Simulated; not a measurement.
## Magnetic state of CaCo2P2 from several starts

Aim: find out whether CaCo2P2 carries moments, and which collinear order costs least.

Method: PBEsol; plane-wave spin-polarised DFT, collinear, PAW, self-consistent single point; PAW set soft_1.

Experimental background.

For CaCo2P2, ThCr2Si2-type (literature value), “Physical Properties of Metallic Antiferromagnetic CaCo1.86As2 Single Crystals” (2014, arxiv:1402.6725) quotes earlier work: moment (ordered moment per Co, in ab plane) 0.32 ± 0.02 μB [Literature value cited for comparison].

Most raw output is cut from this account.

In doubt: warnings of the run leave room for a lower electronic state (step 3), so energies may not be the lowest and differences between runs may mislead.

## Step 1: Set-up

The structure is tetragonal, space group I4/mmm (No. 139). Conventional cell: a = 3.846 Å, b = 3.846 Å, c = 9.520 Å, α = 90.00°, β = 90.00°, γ = 90.00°. Nearest to Ca lie 10 P at 3.00 to 3.48 Å and 8 Co at 3.06 Å. Co has 4 P at 2.22 Å and 4 Co at 2.72 Å and 4 Ca at 3.06 Å nearest. P has 4 Co at 2.22 Å and 5 P at 2.56 to 3.50 Å and 5 Ca at 3.00 to 3.48 Å nearest. Farther neighbours are not listed.

As a file:

```cif
data_structure
_symmetry_space_group_name_H-M 'P 1'
_symmetry_Int_Tables_number 1
_cell_length_a 5.4819
_cell_length_b 5.4819
_cell_length_c 5.4819
_cell_angle_alpha 138.934
_cell_angle_beta 138.934
_cell_angle_gamma 59.476
_cell_volume 70.39
loop_
_atom_site_label
_atom_site_type_symbol
_atom_site_fract_x
_atom_site_fract_y
_atom_site_fract_z
_atom_site_occupancy
Ca1 Ca 0.00000 0.00000 0.00000 1
Co2 Co 0.25000 0.75000 0.50000 1
Co3 Co 0.75000 0.25000 0.50000 1
P4 P 0.63433 0.63433 0.00000 1
P5 P 0.36567 0.36567 0.00000 1
```

## Step 2: Order 1, typed as ferro ++

The first start has every moment pointing the same way.

input.yaml reads:

```yaml
crystal:
  lattice:
    - [-1.922761238, 1.922761238, 4.7599417036]
    - [1.922761238, -1.922761238, 4.7599417036]
    - [1.922761238, 1.922761238, -4.7599417036]
  atoms:
    - { symbol: Ca, position: [0.0, 0.0, 0.0] }
    - { symbol: Co, position: [0.25, 0.75, 0.5], spin: 2.0 }
    - { symbol: Co, position: [0.75, 0.25, 0.5], spin: 2.0 }
    - { symbol: P, position: [0.6343299, 0.6343299, 0.0] }
    - { symbol: P, position: [0.3656701, 0.3656701, 0.0] }
magnetization:
  spin_polarized: true
kpoints:
  mp_grid: { grid: [14, 14, 14] }
hamiltonian:
  xc: pbesol
  pseudopotentials: { kind: paw, paw: { folder: soft_1 }, xc_functional: pbe }
scf:
  occupations: { method: fermi_dirac, width: 0.1 }
  lower_state_search: "off"
checkpoint:
  write: ground.run
  compress: false
  write_wavefunctions: false
  write_every: 100000
```

Started as:

```bash
> dft run input.yaml --threads 4 --pin off --max-ram 8192MiB --backend cpu --events-out ev --progress --plain --runs-dir out
```

Elapsed: 28 s, on 4 threads of Arm Neoverse V1, shared host; peak memory 0.95 GiB.

Site moment by atom:

| atom | site moment (μB) |
| --- | --- |
| Ca1 | 0.007 |
| Co2 | 0.526 |
| Co3 | 0.526 |
| P4 | 0.006 |
| P5 | 0.006 |

The run ends ferromagnetic, with moments up to 0.526 μB.

## Step 3: Run 2 (antiferro +−)

Opposed moments come next; the k mesh has the same density, so that energies compare.

Changes to input.yaml since step 2:

```diff
@@ -8,3 +8,3 @@
     - { symbol: Co, position: [0.25, 0.75, 0.5], spin: 2.0 }
-    - { symbol: Co, position: [0.75, 0.25, 0.5], spin: 2.0 }
+    - { symbol: Co, position: [0.75, 0.25, 0.5], spin: -2.0 }
     - { symbol: P, position: [0.6343299, 0.6343299, 0.0] }
@@ -26 +26,6 @@
   write_every: 100000
+output:
+  write_density: true
+  write_potential: true
+  elf: true
+  volumetric_format: npy
```

Wall time 1.8 min (4 threads); peak memory 1 GiB; 7.2 min of CPU time.

The site moment vanishes on all atoms.

The run ends non-magnetic by the rule used here (no moment over 0.15 μB; the largest is 0.000), 6.22 meV an atom above the first run in free energy.

Valence density in the ac plane of the conventional cell at fractional y = 0.000, with atoms of Ca and Co and P within 0.2 Å of it. It is the smooth field of the valence electrons, not physical close to the nuclei.

Ten steps, logarithmic in the rise over the least value, from '_' (0 e/Å³) to '@' (40 e/Å³), each cell a mean:
```
++++--..______________::==++
----::________________..::--
..__________________________
__________..::::....________
________..==****++--..______
______..--**@@@@%%++::..____
........::++%%@@##==::......
....::....::====--::..::::..
__..::................::..__
........____________........
......________________......
....____________________....
......__________________....
........______________......
__........__________........
__..::......::::......::....
........::==****++--........
........--**@@@@%%++::......
______..::++%%@@##==..______
________..::====--::________
____________......__________
::..____________________....
====--..______________..--==
**++==::______________--==++
```
Columns run along a (3.8 Å), rows up along c (9.5 Å), edges of the conventional cell, whose origin can differ from the input's. Atoms in or near the plane, at fractional coordinates: Ca at (0.00, 0.00), Co at (0.50, 0.25), Co at (0.50, 0.75), P at (0.00, 0.63), P at (0.00, 0.37).

ELF in the ac plane of the conventional cell at fractional y = 0.000, with atoms of Ca and Co and P within 0.2 Å of it. It is the smooth field of the valence electrons, not physical close to the nuclei.

Ten even steps from '_' (0.01) to '@' (0.84), each cell a mean:
```
@@@@@@++..__....____::##@@@@
%%%%++::__..::--::..__--##%%
::::......::------::......::
__....::::::::::::::::....__
::::::::::--====--::::::::::
++++==::::==##%%**--::--==++
**####==::==****++----++##**
..==%%##==::--------++%%**--
__..##@@**==::::--++%%@@++__
::==##%%##++----==**%%%%**--
%%%%%%##++--::::--==**##%%%%
%%##**==--........::--++##%%
%%%%##++--::....::--==**##%%
**##%%%%**==------++##%%%%**
__::##@@##++----==**%%%%++..
__::##%%++--::::::==##%%++..
==**##**----====----==####++
****++--::==##%%**--::==****
------::::==****++--::::----
....::::::::------::::::::..
____....::::::::::::::..____
++==::....::------::....--++
@@@@%%--__..::::..__..++%%@@
@@@@@@**..____..____--%%@@@@
```
Columns run along a (3.8 Å), rows up along c (9.5 Å), edges of the conventional cell, whose origin can differ from the input's. Atoms in or near the plane, at fractional coordinates: Ca at (0.00, 0.00), Co at (0.50, 0.25), Co at (0.50, 0.75), P at (0.00, 0.63), P at (0.00, 0.37).

## Step 4: Start 3: antiferro q=(0,1/2,0) +−+−

Wavevectors q are in fractions of the reciprocal vectors of the first cell as typed.

The cell is doubled to 10 atoms to hold this order.

input.yaml, the sections that differ from step 3:

```yaml
crystal:
  lattice:
    - [-1.922761238, 1.922761238, 4.7599417036]
    - [3.845522476, -3.845522476, 9.5198834072]
    - [1.922761238, 1.922761238, -4.7599417036]
  atoms:
    - { symbol: Ca, position: [0.0, 0.0, 0.0] }
    - { symbol: Ca, position: [0.0, 0.5, 0.0] }
    - { symbol: Co, position: [0.25, 0.375, 0.5], spin: 2.0 }
    - { symbol: Co, position: [0.25, 0.875, 0.5], spin: -2.0 }
    - { symbol: Co, position: [0.75, 0.125, 0.5], spin: 2.0 }
    - { symbol: Co, position: [0.75, 0.625, 0.5], spin: -2.0 }
    - { symbol: P, position: [0.6343299, 0.31716495, 0.0] }
    - { symbol: P, position: [0.6343299, 0.81716495, 0.0] }
    - { symbol: P, position: [0.3656701, 0.18283505, 0.0] }
    - { symbol: P, position: [0.3656701, 0.68283505, 0.0] }
kpoints:
  mp_grid: { grid: [14, 7, 14] }
# magnetization, hamiltonian, scf, checkpoint: as in step 3
# output: removed
```

Wall time 2.3 min (4 threads); peak memory 3.5 GiB; 9.2 min of CPU time.

The site moment vanishes on all atoms.

The run ends non-magnetic by the rule used here (no moment over 0.15 μB; the largest is 0.000), 6.22 meV an atom above the first run in free energy.

## Step 5: Order 4, typed as antiferro q=(0,0,1/2) +−−+

The density is converged from the given moments; the state reached depends on that start.

The cell is doubled to 10 atoms to hold this order.

This run holds the same structure in another cell (b 10.964 → 5.482 Å, c 5.482 → 10.964 Å).

input.yaml, the sections that differ from step 4:

```yaml
crystal:
  lattice:
    - [-1.922761238, 1.922761238, 4.7599417036]
    - [1.922761238, -1.922761238, 4.7599417036]
    - [3.845522476, 3.845522476, -9.5198834072]
  atoms:
    - { symbol: Ca, position: [0.0, 0.0, 0.0] }
    - { symbol: Ca, position: [0.0, 0.0, 0.5] }
    - { symbol: Co, position: [0.25, 0.75, 0.25], spin: 2.0 }
    - { symbol: Co, position: [0.25, 0.75, 0.75], spin: -2.0 }
    - { symbol: Co, position: [0.75, 0.25, 0.25], spin: -2.0 }
    - { symbol: Co, position: [0.75, 0.25, 0.75], spin: 2.0 }
    - { symbol: P, position: [0.6343299, 0.6343299, 0.0] }
    - { symbol: P, position: [0.6343299, 0.6343299, 0.5] }
    - { symbol: P, position: [0.3656701, 0.3656701, 0.0] }
    - { symbol: P, position: [0.3656701, 0.3656701, 0.5] }
kpoints:
  mp_grid: { grid: [14, 14, 7] }
# magnetization, hamiltonian, scf, checkpoint: as in step 4
```

Elapsed: 88 s, on 4 threads; peak memory 2.4 GiB.

The run ends antiferromagnetic, with moments up to 0.224 μB, 5.94 meV an atom above the first run in free energy.

## Step 6: Order 5, typed as antiferro q=(0,0,1/2) +−+−

This order needs a doubled cell of 10 atoms.

Changes to input.yaml since step 5:

```diff
@@ -10,4 +10,4 @@
     - { symbol: Co, position: [0.25, 0.75, 0.75], spin: -2.0 }
-    - { symbol: Co, position: [0.75, 0.25, 0.25], spin: -2.0 }
-    - { symbol: Co, position: [0.75, 0.25, 0.75], spin: 2.0 }
+    - { symbol: Co, position: [0.75, 0.25, 0.25], spin: 2.0 }
+    - { symbol: Co, position: [0.75, 0.25, 0.75], spin: -2.0 }
     - { symbol: P, position: [0.6343299, 0.6343299, 0.0] }
```

Run time: 87 s. Hardware: 4 threads; peak memory 2.4 GiB.

The run ends antiferromagnetic, with moments up to 0.215 μB, 5.99 meV an atom above the first run in free energy.

## Step 7: Ranking

Lowest of the starts tried; no proof of the ground state; «order kept» is no where a typed moment turned over or fell under 0.15 μB. Ranking, by row:

| typed order | final state | order kept | energy over the lowest (meV an atom) | energy (meV a magnetic atom) | largest moment (μB) | net moment (μB a cell) | atoms |
| --- | --- | --- | --- | --- | --- | --- | --- |
| ferro ++ | ferromagnetic | yes | 0 | 0 | 0.526 | 1.084 | 5 |
| antiferro q=(0,0,1/2) +--+ | antiferromagnetic | yes | 5.941 | 14.85 | 0.224 | 0 | 10 |
| antiferro q=(0,0,1/2) +-+- | antiferromagnetic | yes | 5.988 | 14.97 | 0.215 | 0 | 10 |
| antiferro +- | non-magnetic | no | 6.22 | 15.55 | 0 | 0 | 5 |
| antiferro q=(0,1/2,0) +-+- | non-magnetic | no | 6.222 | 15.55 | 0 | 0 | 10 |

## Step 8: What came out

| Item | Value |
| --- | --- |
| lowest state found | ferromagnetic (typed ferro ++) |
| largest site moment in that state | 0.526 μB |
| net moment a cell in that state | 1.08 μB |
| next state | antiferromagnetic, 14.9 meV a magnetic atom higher |

What this shows: Of the runs that finished, the ferromagnetic state from the start «ferro ++» lies lowest, with moments up to 0.526 μB, 15 meV a magnetic atom below the next, an antiferromagnetic state. 2 of 5 starts lost or turned typed moments, so their energies belong to the state reached, not the one typed. These are free energies at a smearing of 0.1 eV; extrapolated to zero width the step to the next state is 26.6 meV a magnetic atom.

What this leaves open: Only free energies at a smearing of 0.1 eV are compared; with states at the Fermi level the differences shift at zero width. Only 4 distinct collinear end states were compared; further patterns, canted and longer-period orders are not in the ranking. Computed site moments are spin alone, inside a sphere; measured ones hold the orbital part as well. The cell is a computed entry of a database, at its computed volume; whether it is the phase that this substance takes at low temperature was not checked, so the results belong to this structure alone. The program's own search for lower states was off in the run that this rests on.

Computed beside measured:

```
        quantity  measured          PBEsol
moment (Co) (μB)      0.32  0.53 (+64.4 %)
```

Measured values from arxiv:1402.6725 (2014).

**Verdict.** The moment is off by +64.4 %. No cell relaxation is part of this session.

[Logs and program files are shortened in this print: banners, set-up blocks, solver, clock and traceback lines can be left out without a mark of their own.]

[Logs are printed without paths, hosts, clocks, repeated set-up lines and the standing remarks that a program may print on its own settings, such as how far it seeks lower states.]

[Hosts, paths, dates, database ids (printed as entryN), source tags and the programs' standing remarks are cut or masked in the printed files.]

[Where a cell is said to come from a database of computed structures, the database is the Materials Project.]
